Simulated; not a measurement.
# Cost against accuracy in the optics of AlP

Aim: to see which settings the spectrum of AlP depends on, and what each costs. The cell comes from an older database entry, whose edges can differ from later determinations, mostly by under a per cent.

Method: DFT, PBE, plane-wave PAW, default files, scalar-relativistic, independent-particle optical response without local fields.

The database entry behind the starting cell differs from later determinations by our own check (0.1 to 0.3 % short, probably kX units), so it need not match the best structure at ambient conditions.

### Step 1. Set-up

Symmetry: F-43m, No. 216, cubic system. The conventional cell has a = 5.451 Å, b = 5.451 Å, c = 5.451 Å, α = 90.00°, β = 90.00°, γ = 90.00°. Nearest to P lie 4 Al at 2.36 Å. Al has 4 P at 2.36 Å nearest. Farther neighbours are not listed.

### Step 2. Spectrum

With the density converged, the vertical transitions are summed over the zone.

Input file input.yaml:

```yaml
crystal:
  lattice:
    - [0.0, 2.7255, 2.7255]
    - [2.7255, 0.0, 2.7255]
    - [2.7255, 2.7255, 0.0]
  atoms:
    - { symbol: P, position: [0.75, 0.75, 0.75] }
    - { symbol: Al, position: [0.0, 0.0, 0.0] }
kpoints:
  mp_grid: { grid: [7, 7, 7] }
scf:
  occupations: { method: fixed }
hamiltonian:
  xc: pbe
  pseudopotentials: { kind: paw }
output:
  optics:
    e_range: [0, 22]
    de: 0.05
    sigma: 0.15
    nscf_kmesh: { grid: [12, 12, 12] }
    bands: { spectra_wanted_up_to: 22 }
```

The run is started by

```bash
$ dft run input.yaml --threads 4 --pin off --max-ram 8192MiB --backend cpu --events-out ev --progress --plain --runs-dir out
```

Numbers of over 12 decimals in the logs are rounded to 6 here.

Log:

```text
[...]
Crystal: 2 atoms, lattice volume = 40.492 Å³
Basis set: ecut = 420 eV, 749 PW (Γ)
Bands: 8, of which v1, the nominal top of the filled ones, is band 4 counted from 1 (3 counted from 0)
[...]
Space group: F-43m (ITA 216), of the structure as read, at distance tolerance 3.4e-5 Å
k-points: 20 of 343 (time reversal used)
[...]
preconditioner: auto → none  [insulator: Δε(μ)=1.686 eV  Ē_g=9.996 eV  n_scr=8 (ndim 8)  ℏωp=16.5 eV  f_vac=0.000  ε∞_Penn≈3.7]
[...]
SCF 1 converged in 7 iterations: F = -1294.430770 eV  dr2 = 4.81e-12
[...]
SCF converged after 7 iterations
Free energy (F): -1294.430770 eV
[...]
Fermi energy:    5.093856 eV
[...]
(head of the table of spectra)
# eps_inf(xx yy zz) = 8.706118 8.706118 8.706118
# eps_inf_bands = all
# eps_inf_summed_bands(xx yy zz) = 8.698862 8.698862 8.698862
# eps_inf_completed(xx yy zz) = 8.706118 8.706118 8.706118
# k_sum = mesh_cells
# eps2_relative_error = 0.0007
# eps_inf_relative_error = 0.0037
# f_sum_n_eff(xx yy zz) = 7.071308 7.071308 7.071308 of n_electrons = 8.000000
# f_sum_n_eff_momentum_only(xx yy zz) = 8.387386 8.387386 8.387386
# n_bands = 24
# n_bands_set_by = photon_energy
# valid_up_to_ev = 27.599900
# evaluated_top_ev = 44.600000
# all_electron_strengths = true
# band_completion = completed
# lanczos_steps = 7
# wanted_up_to_ev = 22.000000
# change_inside_cells = 0.0002 (estimated)
```

It took 4.9 s on 4 threads of Arm Neoverse V1, shared host; peak memory 0.48 GiB.

Read-outs, printed or worked out from the files:

```
electronic dielectric constant ε∞, mean over x, y and z (by symmetry where fewer were run)                                                          : 8.706
absorption onset, first axis (α over 10⁴ cm⁻¹, or the direct gap if that lies higher)                                                               : 3.379 eV
main peak of Im epsilon, first axis                                                                                                                 : 4.525 eV
centre of weight of the strongest loss peak in the window                                                                                           : 17.03 eV
photocurrent from vertical transitions in a film 500 nm thick on a perfect mirror (two passes), AM1.5G, no front reflection, all carriers collected : 0.6376 mA/cm²
least direct gap on the mesh                                                                                                                        : 3.350 eV
bands summed                                                                                                                                        : 24
spectra valid up to                                                                                                                                 : 27.60 eV
program's estimate of the k-sum error in Im epsilon                                                                                                 : 0.07 %
electrons in the f-sum                                                                                                                              : 7.071
```

Table of Im ε, any direction by photon energy; read off at these points:

photon energy (eV), Im ε, any direction and a bar:
```
      3.0        0.0 
      3.5        1.0 #
      4.0       16.8 #############
      4.5       37.6 ##############################
      5.0       16.0 #############
      5.5       17.0 ##############
      6.0        9.9 ########
      6.5        7.1 ######
      7.0        5.2 ####
      7.5        3.9 ###
      8.0        3.1 ###
      8.5        2.4 ##
      9.0        2.1 ##
      9.5        1.5 #
     10.0        1.3 #
     10.5        1.0 #
     11.0        0.7 #
     11.5        0.5 
     12.0        0.5 
     12.5        0.5 
     13.0        0.4 
     13.5        0.3 
     14.0        0.3 
     14.5        0.3 
     15.0        0.3 
     15.5        0.2 
     16.0        0.2 
     16.5        0.2 
     17.0        0.1 
     17.5        0.1 
     18.0        0.1 
     18.5        0.1 
     19.0        0.1 
     19.5        0.1 
     20.0        0.1 
     20.5        0.1 
     21.0        0.1 
     21.5        0.1 
     22.0        0.1
```

The most distinct maxima of the Im ε, any direction lie at 4.50 and 5.55 eV, the highest at 4.5 eV. 

### Step 3. Sum at the mesh points, 11×11×11

How good is the plain sum over mesh points?

Changes to input.yaml since step 2:

```diff
@@ -20,3 +20,4 @@
     sigma: 0.15
-    nscf_kmesh: { grid: [12, 12, 12] }
+    nscf_kmesh: { grid: [11, 11, 11] }
+    kdotp_interpolation: "off"
     bands: { spectra_wanted_up_to: 22 }
```

Log:

```text
[...]
Crystal: 2 atoms, lattice volume = 40.492 Å³
Basis set: ecut = 420 eV, 749 PW (Γ)
Bands: 8, of which v1, the nominal top of the filled ones, is band 4 counted from 1 (3 counted from 0)
[...]
k-points: 20 of 343 (time reversal used)
[...]
SCF 1 converged in 7 iterations: F = -1294.430770 eV  dr2 = 4.81e-12
[...]
SCF converged after 7 iterations
Free energy (F): -1294.430770 eV
[...]
Fermi energy:    5.093856 eV
[...]
(head of the table of spectra)
# eps_inf(xx yy zz) = 8.730983 8.730983 8.730983
# eps_inf_bands = all
# eps_inf_summed_bands(xx yy zz) = 8.723722 8.723722 8.723722
# eps_inf_completed(xx yy zz) = 8.730983 8.730983 8.730983
# k_sum = mesh_points (output.optics.kdotp_interpolation: off)
# eps_inf_relative_error = 0.0047
# f_sum_n_eff(xx yy zz) = 7.075041 7.075041 7.075041 of n_electrons = 8.000000
# f_sum_n_eff_momentum_only(xx yy zz) = 8.391022 8.391022 8.391022
# n_bands = 24
# n_bands_set_by = photon_energy
# valid_up_to_ev = 27.547865
# evaluated_top_ev = 44.000000
# all_electron_strengths = true
# band_completion = completed
# lanczos_steps = 7
# wanted_up_to_ev = 22.000000
```

Run time: 2.4 s. Hardware: 4 threads; peak memory 0.3 GiB.

Numbers from this step:

| Item | Value |
| --- | --- |
| electronic dielectric constant ε∞, mean over x, y and z (by symmetry where fewer were run) | 8.731 |
| centre of weight of the strongest loss peak in the window | 17.14 eV |
| spectra valid up to | 27.55 eV |
| electrons in the f-sum | 7.075 |

The sum runs over mesh points 0.18 Å⁻¹ apart with no interpolation, so peaks are partly noise of the mesh and static values carry its error.

The Im ε has structure finer than the step of the table below, so its rows give means over 0.5 eV, whole bins alone (the curve runs from 0 to 22 eV). Peaks (eV: height): base run 4.50: 37.6, 5.55: 17.4; sum at the mesh points, 11×11×11 4.50: 33.7, 5.60: 22.1.

The runs together. Table of Im ε by photon energy; means over each step:

```
photon energy (eV)  base run  sum at the mesh points, 11×11×11
               2.5         0                                 0
               3.0   0.00440                            0.0391
               3.5      2.23                              3.58
               4.0      17.0                              17.2
               4.5      33.1                              28.5
               5.0      17.2                              20.3
               5.5      15.3                              17.3
               6.0      10.3                              8.08
               6.5      7.12                              6.95
               7.0      5.17                              4.66
               7.5      3.93                              4.84
               8.0      3.14                              3.45
               8.5      2.44                              1.97
               9.0      2.05                              2.15
               9.5      1.52                              1.32
              10.0      1.25                              1.58
              10.5     0.999                             0.860
              11.0     0.733                             0.737
              11.5     0.560                             0.573
              12.0     0.514                             0.564
              12.5     0.449                             0.425
              13.0     0.359                             0.296
              13.5     0.300                             0.273
              14.0     0.261                             0.369
              14.5     0.256                             0.255
              15.0     0.254                             0.228
              15.5     0.231                             0.191
              16.0     0.198                             0.222
              16.5     0.170                             0.163
              17.0     0.146                             0.174
              17.5     0.117                             0.123
              18.0     0.109                            0.0825
              18.5    0.0881                            0.0748
              19.0    0.0720                            0.0884
              19.5    0.0636                            0.0746
              20.0    0.0575                            0.0508
              20.5    0.0594                            0.0568
              21.0    0.0546                            0.0537
              21.5    0.0507                            0.0453
```

ε∞ goes from 8.71 to 8.73, the least direct gap stays at 3.35 eV and the centre of weight of the strongest loss peak goes from 17.0 to 17.1 eV, in 49 % of the base run's time.

### Step 4. Norm-conserving files

Norm-conserving potentials need a higher cutoff and treat the core region otherwise than PAW, so they check the potentials.

This step: DFT, PBE, plane waves, norm-conserving files, scalar-relativistic, independent-particle optical response without local fields.

input.yaml, the sections that differ from step 3:

```yaml
hamiltonian:
  xc: pbe
  pseudopotentials: { kind: nc }
output:
  optics:
    e_range: [0, 22]
    de: 0.05
    sigma: 0.15
    nscf_kmesh: { grid: [12, 12, 12] }
    bands: { spectra_wanted_up_to: 22 }
# crystal, kpoints, scf: as in step 3
```

Log:

```text
[...]
Crystal: 2 atoms, lattice volume = 40.492 Å³
Basis set: ecut = 598.650497 eV, 1363 PW (Γ)
Bands: 8, of which v1, the nominal top of the filled ones, is band 4 counted from 1 (3 counted from 0)
[...]
k-points: 20 of 343 (time reversal used)
[...]
SCF 1 converged in 6 iterations: F = -356.970935 eV  dr2 = 5.55e-8
[...]
SCF converged after 6 iterations
Free energy (F): -356.970935 eV
[...]
Fermi energy:    5.076517 eV
[...]
(head of the table of spectra)
# eps_inf(xx yy zz) = 8.714312 8.714312 8.714312
# eps_inf_bands = all
# eps_inf_summed_bands(xx yy zz) = 8.709367 8.709367 8.709367
# eps_inf_completed(xx yy zz) = 8.714312 8.714312 8.714312
# k_sum = mesh_cells
# eps2_relative_error = 0.0007
# eps_inf_relative_error = 0.0037
# f_sum_n_eff(xx yy zz) = 7.072303 7.072303 7.072303 of n_electrons = 8.000000
# f_sum_n_eff_momentum_only(xx yy zz) = 8.549107 8.549107 8.549107
# n_bands = 24
# n_bands_set_by = photon_energy
# valid_up_to_ev = 27.646543
# evaluated_top_ev = 44.600000
# band_completion = completed
# lanczos_steps = 7
# wanted_up_to_ev = 22.000000
# change_inside_cells = 0.0001 (estimated)
```

Run time: 5.5 s. Hardware: 4 threads; peak memory 0.46 GiB.

Read-outs, printed or worked out from the files:

- electronic dielectric constant ε∞, mean over x, y and z (by symmetry where fewer were run): 8.714
- absorption onset, first axis (α over 10⁴ cm⁻¹, or the direct gap if that lies higher): 3.362 eV
- main peak of Im epsilon, first axis: 4.523 eV
- centre of weight of the strongest loss peak in the window: 17.10 eV
- photocurrent from vertical transitions in a film 500 nm thick on a perfect mirror (two passes), AM1.5G, no front reflection, all carriers collected: 0.6820 mA/cm²
- least direct gap on the mesh: 3.326 eV
- spectra valid up to: 27.65 eV
- electrons in the f-sum: 7.072

The Im ε has structure finer than the step of the table below, so its rows give means over 1 eV, whole bins alone (the curve runs from 0 to 22 eV). Peaks (eV: height): base run 4.5: 37.6, 5.5: 17.4; norm-conserving files 4.5: 37.5, 5.5: 17.4.

The runs together. Table of Im ε by photon energy; means over each step:

```
photon energy (eV)  base run  norm-conserving files
                 2         0                      0
                 3    0.0864                  0.103
                 4      17.6                   17.7
                 5      20.6                   20.5
                 6      11.1                   11.1
                 7      5.25                   5.26
                 8      3.13                   3.14
                 9      2.02                   2.02
                10      1.25                   1.27
                11     0.744                  0.750
                12     0.506                  0.512
                13     0.367                  0.374
                14     0.266                  0.271
                15     0.251                  0.255
                16     0.199                  0.204
                17     0.145                  0.149
                18     0.106                  0.106
                19    0.0730                 0.0731
                20    0.0591                 0.0586
                21    0.0549                 0.0544
```

ε∞ stays at 8.71, the least direct gap goes from 3.35 to 3.33 eV, the onset goes from 3.38 to 3.36 eV and the main peak stays at 4.52 eV, at about the same cost.

### Step 5. Cost and result

Times are for 4 threads of Arm Neoverse V1, shared host. The series side by side:

```
no.                                                 run  electronic dielectric constant ε∞, mean over x, y and z (by symmetry where fewer were run)  least direct gap on the mesh (eV)  centre of weight of the strongest loss peak in the window (eV)   time  memory (GiB)
  1                                            spectrum                                                                                       8.706                              3.350                                                           17.03  4.9 s          0.48
  2  sum at the mesh points, 11×11×11 (k not converged)                                                                                       8.731                              3.350                                                           17.14  2.4 s           0.3
  3                               norm-conserving files                                                                                       8.714                              3.326                                                           17.10  5.5 s          0.46
```

### Step 6. Outcome

| Item | Value |
| --- | --- |
| electronic dielectric constant ε∞, mean over x, y and z (by symmetry where fewer were run) (independent particles) | 8.71 |
| absorption onset, first axis (α over 10⁴ cm⁻¹, or the direct gap if that lies higher) | 3.38 eV |
| main peak of Im epsilon, first axis | 4.52 eV |
| centre of weight of the strongest loss peak in the window, first axis | 17.0 eV |
| photocurrent from vertical transitions in a film 500 nm thick on a perfect mirror (two passes), AM1.5G, no front reflection, all carriers collected | 0.638 mA/cm² |

In words: ε∞ changes by under 1 % in “sum at the mesh points, 11×11×11” and “norm-conserving files”. The absorption coefficient passes 10⁴ cm⁻¹ at 3.38 eV, in the ultraviolet, so the visible is passed. Excitons and phonon-assisted transitions are missing, and so are local fields; PBE gaps are as a rule too small, which pulls the onset down and ε∞ up. In the base run ε includes the program's bounded estimate of what the bands above those summed add.

[Logs are printed without paths, hosts, clocks, repeated set-up lines and the standing remarks that a program may print on its own settings, such as how far it seeks lower states.]

[Hosts, paths, dates, database ids (printed as entryN), source tags and the programs' standing remarks are cut or masked in the printed files.]
